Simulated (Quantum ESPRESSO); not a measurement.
# How the Hubbard U moves the magnetism of GdSe, part 2 of 2

Aim: see how far moments and order energies of GdSe move with the Hubbard U, and what each rung costs.

Quantum ESPRESSO 7.5; PBE; plane waves with SSSP 1.3 efficiency PBE potentials, no spin-orbit coupling (settings of the first rung).

So far, largest spin moment in the atom's sphere (μB): step 2 (rung 1, start ferro +) 6.80; step 3 (rung 1, start antiferro q=(0,0,1/2) +-) 6.87; step 4 (rung 2, start ferro +) 6.92; step 5 (rung 2, start antiferro q=(0,0,1/2) +-) 6.98; step 6 (rung 3, start ferro +) 6.99.

### 7. Rung 3, start antiferro q=(0,0,1/2) +-

Level of this step: PBE with U = 3 eV on Gd f (atomic projectors); plane waves with SSSP 1.3 efficiency PBE potentials, no spin-orbit coupling (Quantum ESPRESSO).

pw.in

```
&CONTROL
  calculation = 'scf'
  prefix = 'pwscf'
  outdir = './tmp'
  pseudo_dir = './pseudo'
  disk_io = 'nowf'
/
&SYSTEM
  ibrav = 0
  nat = 4
  ntyp = 3
  ecutwfc = 50
  ecutrho = 400
  nbnd = 33
  occupations = 'smearing'
  smearing = 'fd'
  degauss = 0.00367493
  nspin = 2
  starting_magnetization(1) = 0.3889
  starting_magnetization(2) = -0.3889
  starting_magnetization(3) = 0
/
&ELECTRONS
  conv_thr = 4d-07
  electron_maxstep = 150
  mixing_beta = 0.3
/
ATOMIC_SPECIES
Gd1   157.2500 Gd.paw.z_18.atompaw.wentzcovitch.v1.2.upf
Gd2   157.2500 Gd.paw.z_18.atompaw.wentzcovitch.v1.2.upf
Se     78.9710 Se_pbe_v1.uspp.F.UPF
CELL_PARAMETERS angstrom
   0.0000000000    2.8855000000    2.8855000000
   2.8855000000    0.0000000000    2.8855000000
   5.7710000000    5.7710000000    0.0000000000
ATOMIC_POSITIONS crystal
Gd1     0.0000000000    0.0000000000    0.0000000000
Gd2     0.0000000000    0.0000000000    0.5000000000
Se      0.5000000000    0.5000000000    0.2500000000
Se      0.5000000000    0.5000000000    0.7500000000
K_POINTS automatic
6 6 3 0 0 0
HUBBARD {atomic}
U Gd1-4f 3.0000
U Gd2-4f 3.0000
```

Command:

```
> OMP_NUM_THREADS=1 mpirun -n 2 pw.x -nk 2 -in pw.in > pw.out
```

Log:

```text
     [... lines left out ...]
Program PWSCF v.7.5 starts
     [... lines left out ...]
     number of atoms/cell      =            4
     [... lines left out ...]
     number of electrons       =        48.00
     number of Kohn-Sham states=           33
     kinetic-energy cutoff     =      50.0000  Ry
     charge density cutoff     =     400.0000  Ry
     scf convergence threshold =      4.0E-07
     [... lines left out ...]
     12 Sym. Ops., with inversion, found
     [... lines left out ...]
     number of k points=    16  Fermi-Dirac smearing, width (Ry)=  0.0037
     [... lines left out ...]
     iteration # 13     ecut=    50.00 Ry     beta= 0.30
     [... lines left out ...]
     Magnetic moment per site  (integrated on atomic sphere of radius R)
     atom   1 (R=0.292)  charge= 15.3856  magn=  7.0568
     atom   2 (R=0.292)  charge= 15.3856  magn= -7.0571
     atom   3 (R=0.292)  charge=  4.8864  magn=  0.0000
     atom   4 (R=0.292)  charge=  4.8864  magn=  0.0000
     [... lines left out ...]
     Tr[ns(  1)] (up, down, total) =   7.00960  0.09833  7.10793
     [... lines left out ...]
     Tr[ns(  2)] (up, down, total) =   0.09817  7.00961  7.10778
     [... lines left out ...]
     the Fermi energy is    13.2947 ev
!    total energy              =   -1455.71681695 Ry
     estimated scf accuracy    <       0.00000033 Ry
     smearing contrib. (-TS)   =      -0.00050658 Ry
     [... lines left out ...]
     total magnetization       =    -0.00 Bohr mag/cell
     absolute magnetization    =    14.62 Bohr mag/cell
     convergence has been achieved in  13 iterations
```

Run time: 1.9 min. Hardware: 2 MPI ranks of Arm Neoverse V2, shared host; peak memory 1.1 GiB.

This step gave:

```
magnetization  : 0 μB
final state    : antiferromagnetic
largest moment : 7.057 μB
```

### 8. Rung 4, start ferro +

pw.in

```
&CONTROL
  calculation = 'scf'
  prefix = 'pwscf'
  outdir = './tmp'
  pseudo_dir = './pseudo'
  disk_io = 'nowf'
/
&SYSTEM
  ibrav = 0
  nat = 2
  ntyp = 2
  ecutwfc = 50
  ecutrho = 400
  nbnd = 22
  occupations = 'smearing'
  smearing = 'fd'
  degauss = 0.00367493
  nspin = 2
  starting_magnetization(1) = 0.3889
  starting_magnetization(2) = 0
/
&ELECTRONS
  conv_thr = 2d-07
  electron_maxstep = 150
  mixing_beta = 0.3
/
ATOMIC_SPECIES
Gd    157.2500 Gd.paw.z_18.atompaw.wentzcovitch.v1.2.upf
Se     78.9710 Se_pbe_v1.uspp.F.UPF
CELL_PARAMETERS angstrom
   0.0000000000    2.8855000000    2.8855000000
   2.8855000000    0.0000000000    2.8855000000
   2.8855000000    2.8855000000    0.0000000000
ATOMIC_POSITIONS crystal
Gd      0.0000000000    0.0000000000    0.0000000000
Se      0.5000000000    0.5000000000    0.5000000000
K_POINTS automatic
6 6 6 0 0 0
HUBBARD {atomic}
U Gd-4f 4.5000
```

Log:

```text
     [... lines left out ...]
Program PWSCF v.7.5 starts
     [... lines left out ...]
     number of atoms/cell      =            2
     [... lines left out ...]
     number of electrons       =        24.00
     number of Kohn-Sham states=           22
     kinetic-energy cutoff     =      50.0000  Ry
     charge density cutoff     =     400.0000  Ry
     scf convergence threshold =      2.0E-07
     [... lines left out ...]
     48 Sym. Ops., with inversion, found
     [... lines left out ...]
     number of k points=    16  Fermi-Dirac smearing, width (Ry)=  0.0037
     [... lines left out ...]
     iteration # 10     ecut=    50.00 Ry     beta= 0.30
     [... lines left out ...]
     Magnetic moment per site  (integrated on atomic sphere of radius R)
     atom   1 (R=0.292)  charge= 15.3739  magn=  7.0247
     atom   2 (R=0.292)  charge=  4.8875  magn= -0.0458
     [... lines left out ...]
     Tr[ns(  1)] (up, down, total) =   7.01012  0.06103  7.07115
     [... lines left out ...]
     the Fermi energy is    13.3811 ev
!    total energy              =    -727.85224324 Ry
     estimated scf accuracy    <       0.00000011 Ry
     smearing contrib. (-TS)   =      -0.00039173 Ry
     [... lines left out ...]
     total magnetization       =     7.10 Bohr mag/cell
     absolute magnetization    =     7.19 Bohr mag/cell
     convergence has been achieved in  10 iterations
```

Run time: 32 s. Hardware: 2 MPI ranks; peak memory 0.57 GiB.

Numbers from this step:

```yaml
magnetization: 7.098 μB
final_state: ferromagnetic
largest_moment: 7.025 μB
```

### 9. Rung 4, start antiferro q=(0,0,1/2) +-

pw.in

```
&CONTROL
  calculation = 'scf'
  prefix = 'pwscf'
  outdir = './tmp'
  pseudo_dir = './pseudo'
  disk_io = 'nowf'
/
&SYSTEM
  ibrav = 0
  nat = 4
  ntyp = 3
  ecutwfc = 50
  ecutrho = 400
  nbnd = 33
  occupations = 'smearing'
  smearing = 'fd'
  degauss = 0.00367493
  nspin = 2
  starting_magnetization(1) = 0.3889
  starting_magnetization(2) = -0.3889
  starting_magnetization(3) = 0
/
&ELECTRONS
  conv_thr = 4d-07
  electron_maxstep = 150
  mixing_beta = 0.3
/
ATOMIC_SPECIES
Gd1   157.2500 Gd.paw.z_18.atompaw.wentzcovitch.v1.2.upf
Gd2   157.2500 Gd.paw.z_18.atompaw.wentzcovitch.v1.2.upf
Se     78.9710 Se_pbe_v1.uspp.F.UPF
CELL_PARAMETERS angstrom
   0.0000000000    2.8855000000    2.8855000000
   2.8855000000    0.0000000000    2.8855000000
   5.7710000000    5.7710000000    0.0000000000
ATOMIC_POSITIONS crystal
Gd1     0.0000000000    0.0000000000    0.0000000000
Gd2     0.0000000000    0.0000000000    0.5000000000
Se      0.5000000000    0.5000000000    0.2500000000
Se      0.5000000000    0.5000000000    0.7500000000
K_POINTS automatic
6 6 3 0 0 0
HUBBARD {atomic}
U Gd1-4f 4.5000
U Gd2-4f 4.5000
```

Log:

```text
     [... lines left out ...]
Program PWSCF v.7.5 starts
     [... lines left out ...]
     number of atoms/cell      =            4
     [... lines left out ...]
     number of electrons       =        48.00
     number of Kohn-Sham states=           33
     kinetic-energy cutoff     =      50.0000  Ry
     charge density cutoff     =     400.0000  Ry
     scf convergence threshold =      4.0E-07
     [... lines left out ...]
     12 Sym. Ops., with inversion, found
     [... lines left out ...]
     number of k points=    16  Fermi-Dirac smearing, width (Ry)=  0.0037
     [... lines left out ...]
     iteration # 14     ecut=    50.00 Ry     beta= 0.30
     [... lines left out ...]
     Magnetic moment per site  (integrated on atomic sphere of radius R)
     atom   1 (R=0.292)  charge= 15.3773  magn=  7.0962
     atom   2 (R=0.292)  charge= 15.3777  magn= -7.0962
     atom   3 (R=0.292)  charge=  4.8874  magn= -0.0000
     atom   4 (R=0.292)  charge=  4.8874  magn= -0.0000
     [... lines left out ...]
     Tr[ns(  1)] (up, down, total) =   7.01011  0.06245  7.07256
     [... lines left out ...]
     Tr[ns(  2)] (up, down, total) =   0.06248  7.01011  7.07259
     [... lines left out ...]
     the Fermi energy is    13.3247 ev
!    total energy              =   -1455.70936878 Ry
     estimated scf accuracy    <       0.00000012 Ry
     smearing contrib. (-TS)   =      -0.00048774 Ry
     [... lines left out ...]
     total magnetization       =    -0.00 Bohr mag/cell
     absolute magnetization    =    14.71 Bohr mag/cell
     convergence has been achieved in  14 iterations
```

It took 2.2 min on 2 MPI ranks; peak memory 1.1 GiB.

Read from the output:

```yaml
magnetization: 0 μB
final_state: antiferromagnetic
largest_moment: 7.096 μB
```

### 10. Rung 5, start ferro +

pw.in

```
&CONTROL
  calculation = 'scf'
  prefix = 'pwscf'
  outdir = './tmp'
  pseudo_dir = './pseudo'
  disk_io = 'nowf'
/
&SYSTEM
  ibrav = 0
  nat = 2
  ntyp = 2
  ecutwfc = 50
  ecutrho = 400
  nbnd = 22
  occupations = 'smearing'
  smearing = 'fd'
  degauss = 0.00367493
  nspin = 2
  starting_magnetization(1) = 0.3889
  starting_magnetization(2) = 0
/
&ELECTRONS
  conv_thr = 2d-07
  electron_maxstep = 150
  mixing_beta = 0.3
/
ATOMIC_SPECIES
Gd    157.2500 Gd.paw.z_18.atompaw.wentzcovitch.v1.2.upf
Se     78.9710 Se_pbe_v1.uspp.F.UPF
CELL_PARAMETERS angstrom
   0.0000000000    2.8855000000    2.8855000000
   2.8855000000    0.0000000000    2.8855000000
   2.8855000000    2.8855000000    0.0000000000
ATOMIC_POSITIONS crystal
Gd      0.0000000000    0.0000000000    0.0000000000
Se      0.5000000000    0.5000000000    0.5000000000
K_POINTS automatic
6 6 6 0 0 0
HUBBARD {atomic}
U Gd-4f 6.0000
```

Log:

```text
     [... lines left out ...]
Program PWSCF v.7.5 starts
     [... lines left out ...]
     number of atoms/cell      =            2
     [... lines left out ...]
     number of electrons       =        24.00
     number of Kohn-Sham states=           22
     kinetic-energy cutoff     =      50.0000  Ry
     charge density cutoff     =     400.0000  Ry
     scf convergence threshold =      2.0E-07
     [... lines left out ...]
     48 Sym. Ops., with inversion, found
     [... lines left out ...]
     number of k points=    16  Fermi-Dirac smearing, width (Ry)=  0.0037
     [... lines left out ...]
     iteration # 11     ecut=    50.00 Ry     beta= 0.30
     [... lines left out ...]
     Magnetic moment per site  (integrated on atomic sphere of radius R)
     atom   1 (R=0.292)  charge= 15.3709  magn=  7.0454
     atom   2 (R=0.292)  charge=  4.8880  magn= -0.0493
     [... lines left out ...]
     Tr[ns(  1)] (up, down, total) =   7.01038  0.04218  7.05257
     [... lines left out ...]
     the Fermi energy is    13.3958 ev
!    total energy              =    -727.85003794 Ry
     estimated scf accuracy    <       0.00000001 Ry
     smearing contrib. (-TS)   =      -0.00046995 Ry
     [... lines left out ...]
     total magnetization       =     7.12 Bohr mag/cell
     absolute magnetization    =     7.22 Bohr mag/cell
     convergence has been achieved in  11 iterations
```

The job ended after 34 s (2 MPI ranks; peak memory 0.57 GiB).

This step gave:

| Item | Value |
| --- | --- |
| magnetization | 7.123 μB |
| final state | ferromagnetic |
| largest moment | 7.045 μB |

### 11. Rung 5, start antiferro q=(0,0,1/2) +-

pw.in

```
&CONTROL
  calculation = 'scf'
  prefix = 'pwscf'
  outdir = './tmp'
  pseudo_dir = './pseudo'
  disk_io = 'nowf'
/
&SYSTEM
  ibrav = 0
  nat = 4
  ntyp = 3
  ecutwfc = 50
  ecutrho = 400
  nbnd = 33
  occupations = 'smearing'
  smearing = 'fd'
  degauss = 0.00367493
  nspin = 2
  starting_magnetization(1) = 0.3889
  starting_magnetization(2) = -0.3889
  starting_magnetization(3) = 0
/
&ELECTRONS
  conv_thr = 4d-07
  electron_maxstep = 150
  mixing_beta = 0.3
/
ATOMIC_SPECIES
Gd1   157.2500 Gd.paw.z_18.atompaw.wentzcovitch.v1.2.upf
Gd2   157.2500 Gd.paw.z_18.atompaw.wentzcovitch.v1.2.upf
Se     78.9710 Se_pbe_v1.uspp.F.UPF
CELL_PARAMETERS angstrom
   0.0000000000    2.8855000000    2.8855000000
   2.8855000000    0.0000000000    2.8855000000
   5.7710000000    5.7710000000    0.0000000000
ATOMIC_POSITIONS crystal
Gd1     0.0000000000    0.0000000000    0.0000000000
Gd2     0.0000000000    0.0000000000    0.5000000000
Se      0.5000000000    0.5000000000    0.2500000000
Se      0.5000000000    0.5000000000    0.7500000000
K_POINTS automatic
6 6 3 0 0 0
HUBBARD {atomic}
U Gd1-4f 6.0000
U Gd2-4f 6.0000
```

Log:

```text
     [... lines left out ...]
Program PWSCF v.7.5 starts
     [... lines left out ...]
     number of atoms/cell      =            4
     [... lines left out ...]
     number of electrons       =        48.00
     number of Kohn-Sham states=           33
     kinetic-energy cutoff     =      50.0000  Ry
     charge density cutoff     =     400.0000  Ry
     scf convergence threshold =      4.0E-07
     [... lines left out ...]
     12 Sym. Ops., with inversion, found
     [... lines left out ...]
     number of k points=    16  Fermi-Dirac smearing, width (Ry)=  0.0037
     [... lines left out ...]
     iteration #  9     ecut=    50.00 Ry     beta= 0.30
     [... lines left out ...]
     Magnetic moment per site  (integrated on atomic sphere of radius R)
     atom   1 (R=0.292)  charge= 15.3733  magn=  7.1172
     atom   2 (R=0.292)  charge= 15.3735  magn= -7.1173
     atom   3 (R=0.292)  charge=  4.8885  magn=  0.0000
     atom   4 (R=0.292)  charge=  4.8885  magn=  0.0000
     [... lines left out ...]
     Tr[ns(  1)] (up, down, total) =   7.01039  0.04315  7.05353
     [... lines left out ...]
     Tr[ns(  2)] (up, down, total) =   0.04316  7.01039  7.05355
     [... lines left out ...]
     the Fermi energy is    13.3408 ev
!    total energy              =   -1455.70482989 Ry
     estimated scf accuracy    <       0.00000032 Ry
     smearing contrib. (-TS)   =      -0.00049921 Ry
     [... lines left out ...]
     total magnetization       =    -0.00 Bohr mag/cell
     absolute magnetization    =    14.78 Bohr mag/cell
     convergence has been achieved in   9 iterations
```

Elapsed: 88 s, on 2 MPI ranks; peak memory 1.1 GiB.

Read from the output:

```yaml
magnetization: 0 μB
final_state: antiferromagnetic
largest_moment: 7.117 μB
```

### 12. Rung 6, start ferro +

pw.in

```
&CONTROL
  calculation = 'scf'
  prefix = 'pwscf'
  outdir = './tmp'
  pseudo_dir = './pseudo'
  disk_io = 'nowf'
/
&SYSTEM
  ibrav = 0
  nat = 2
  ntyp = 2
  ecutwfc = 50
  ecutrho = 400
  nbnd = 22
  occupations = 'smearing'
  smearing = 'fd'
  degauss = 0.00367493
  nspin = 2
  starting_magnetization(1) = 0.3889
  starting_magnetization(2) = 0
/
&ELECTRONS
  conv_thr = 2d-07
  electron_maxstep = 150
  mixing_beta = 0.3
/
ATOMIC_SPECIES
Gd    157.2500 Gd.paw.z_18.atompaw.wentzcovitch.v1.2.upf
Se     78.9710 Se_pbe_v1.uspp.F.UPF
CELL_PARAMETERS angstrom
   0.0000000000    2.8855000000    2.8855000000
   2.8855000000    0.0000000000    2.8855000000
   2.8855000000    2.8855000000    0.0000000000
ATOMIC_POSITIONS crystal
Gd      0.0000000000    0.0000000000    0.0000000000
Se      0.5000000000    0.5000000000    0.5000000000
K_POINTS automatic
6 6 6 0 0 0
HUBBARD {atomic}
U Gd-4f 7.5000
```

Log:

```text
     [... lines left out ...]
Program PWSCF v.7.5 starts
     [... lines left out ...]
     number of atoms/cell      =            2
     [... lines left out ...]
     number of electrons       =        24.00
     number of Kohn-Sham states=           22
     kinetic-energy cutoff     =      50.0000  Ry
     charge density cutoff     =     400.0000  Ry
     scf convergence threshold =      2.0E-07
     [... lines left out ...]
     48 Sym. Ops., with inversion, found
     [... lines left out ...]
     number of k points=    16  Fermi-Dirac smearing, width (Ry)=  0.0037
     [... lines left out ...]
     iteration # 10     ecut=    50.00 Ry     beta= 0.30
     [... lines left out ...]
     Magnetic moment per site  (integrated on atomic sphere of radius R)
     atom   1 (R=0.292)  charge= 15.3695  magn=  7.0584
     atom   2 (R=0.292)  charge=  4.8883  magn= -0.0511
     [... lines left out ...]
     Tr[ns(  1)] (up, down, total) =   7.01057  0.03125  7.04181
     [... lines left out ...]
     the Fermi energy is    13.4117 ev
!    total energy              =    -727.84863128 Ry
     estimated scf accuracy    <       0.00000002 Ry
     smearing contrib. (-TS)   =      -0.00051048 Ry
     [... lines left out ...]
     total magnetization       =     7.14 Bohr mag/cell
     absolute magnetization    =     7.25 Bohr mag/cell
     convergence has been achieved in  10 iterations
```

It took 31 s on 2 MPI ranks; peak memory 0.57 GiB; 62 s of CPU time.

Numbers from this step:

```yaml
magnetization: 7.142 μB
final_state: ferromagnetic
largest_moment: 7.058 μB
```

### 13. Rung 6, start antiferro q=(0,0,1/2) +-

pw.in

```
&CONTROL
  calculation = 'scf'
  prefix = 'pwscf'
  outdir = './tmp'
  pseudo_dir = './pseudo'
  disk_io = 'nowf'
/
&SYSTEM
  ibrav = 0
  nat = 4
  ntyp = 3
  ecutwfc = 50
  ecutrho = 400
  nbnd = 33
  occupations = 'smearing'
  smearing = 'fd'
  degauss = 0.00367493
  nspin = 2
  starting_magnetization(1) = 0.3889
  starting_magnetization(2) = -0.3889
  starting_magnetization(3) = 0
/
&ELECTRONS
  conv_thr = 4d-07
  electron_maxstep = 150
  mixing_beta = 0.3
/
ATOMIC_SPECIES
Gd1   157.2500 Gd.paw.z_18.atompaw.wentzcovitch.v1.2.upf
Gd2   157.2500 Gd.paw.z_18.atompaw.wentzcovitch.v1.2.upf
Se     78.9710 Se_pbe_v1.uspp.F.UPF
CELL_PARAMETERS angstrom
   0.0000000000    2.8855000000    2.8855000000
   2.8855000000    0.0000000000    2.8855000000
   5.7710000000    5.7710000000    0.0000000000
ATOMIC_POSITIONS crystal
Gd1     0.0000000000    0.0000000000    0.0000000000
Gd2     0.0000000000    0.0000000000    0.5000000000
Se      0.5000000000    0.5000000000    0.2500000000
Se      0.5000000000    0.5000000000    0.7500000000
K_POINTS automatic
6 6 3 0 0 0
HUBBARD {atomic}
U Gd1-4f 7.5000
U Gd2-4f 7.5000
```

Log:

```text
     [... lines left out ...]
Program PWSCF v.7.5 starts
     [... lines left out ...]
     number of atoms/cell      =            4
     [... lines left out ...]
     number of electrons       =        48.00
     number of Kohn-Sham states=           33
     kinetic-energy cutoff     =      50.0000  Ry
     charge density cutoff     =     400.0000  Ry
     scf convergence threshold =      4.0E-07
     [... lines left out ...]
     12 Sym. Ops., with inversion, found
     [... lines left out ...]
     number of k points=    16  Fermi-Dirac smearing, width (Ry)=  0.0037
     [... lines left out ...]
     iteration #  9     ecut=    50.00 Ry     beta= 0.30
     [... lines left out ...]
     Magnetic moment per site  (integrated on atomic sphere of radius R)
     atom   1 (R=0.292)  charge= 15.3717  magn=  7.1279
     atom   2 (R=0.292)  charge= 15.3718  magn= -7.1279
     atom   3 (R=0.292)  charge=  4.8890  magn= -0.0001
     atom   4 (R=0.292)  charge=  4.8890  magn= -0.0001
     [... lines left out ...]
     Tr[ns(  1)] (up, down, total) =   7.01058  0.03211  7.04269
     [... lines left out ...]
     Tr[ns(  2)] (up, down, total) =   0.03212  7.01058  7.04271
     [... lines left out ...]
     the Fermi energy is    13.3508 ev
!    total energy              =   -1455.70191056 Ry
     estimated scf accuracy    <       0.00000031 Ry
     smearing contrib. (-TS)   =      -0.00051119 Ry
     [... lines left out ...]
     total magnetization       =    -0.00 Bohr mag/cell
     absolute magnetization    =    14.81 Bohr mag/cell
     convergence has been achieved in   9 iterations
```

Wall time 89 s (2 MPI ranks); peak memory 1.1 GiB.

Read from the output:

```yaml
magnetization: 0 μB
final_state: antiferromagnetic
largest_moment: 7.128 μB
```

### 14. Side by side

Ladder, by row:

```csv
rung,U,state from the first start,state from the second start,second less first (meV a seeded atom),"moment, first (μB)","moment, second (μB)",CPU time (s)
1,none,ferromagnetic,antiferromagnetic,-37.77,6.801,6.865,413.9
2,Gd f U 1.5 Dudarev atomic,ferromagnetic,antiferromagnetic,-36.91,6.918,6.98,585.5
3,Gd f U 3.0 Dudarev atomic,ferromagnetic,antiferromagnetic,-34.82,6.993,7.057,294.5
4,Gd f U 4.5 Dudarev atomic,ferromagnetic,antiferromagnetic,-33.21,7.025,7.096,325.1
5,Gd f U 6.0 Dudarev atomic,ferromagnetic,antiferromagnetic,-32.34,7.045,7.117,244.8
6,Gd f U 7.5 Dudarev atomic,ferromagnetic,antiferromagnetic,-31.62,7.058,7.128,241
```

### 15. Results

```json
{
  "range of the largest moment, first start": "6.80 to 7.06 μB; second start 6.87 to 7.13 μB",
  "range of CPU time": "4 min to 9.8 min",
  "range of the energy difference": "-37.8 to -31.6 meV a seeded atom"
}
```

In the first start the moment grows with U. The size of the difference goes from 37.8 to 31.6 meV as U grows. The 4f shell is half filled, so the spin-only picture is fair.

[Logs and program files are shortened in this print: banners, set-up blocks, solver, clock and traceback lines can be left out without a mark of their own.]

[Logs are printed without paths, hosts, clocks, repeated set-up lines and the standing remarks that a program may print on its own settings, such as how far it seeks lower states.]

[Hosts, paths, dates, database ids (printed as entryN), source tags and the programs' standing remarks are cut or masked in the printed files.]

[Where a cell is said to come from a database of computed structures, the database is the Materials Project.]
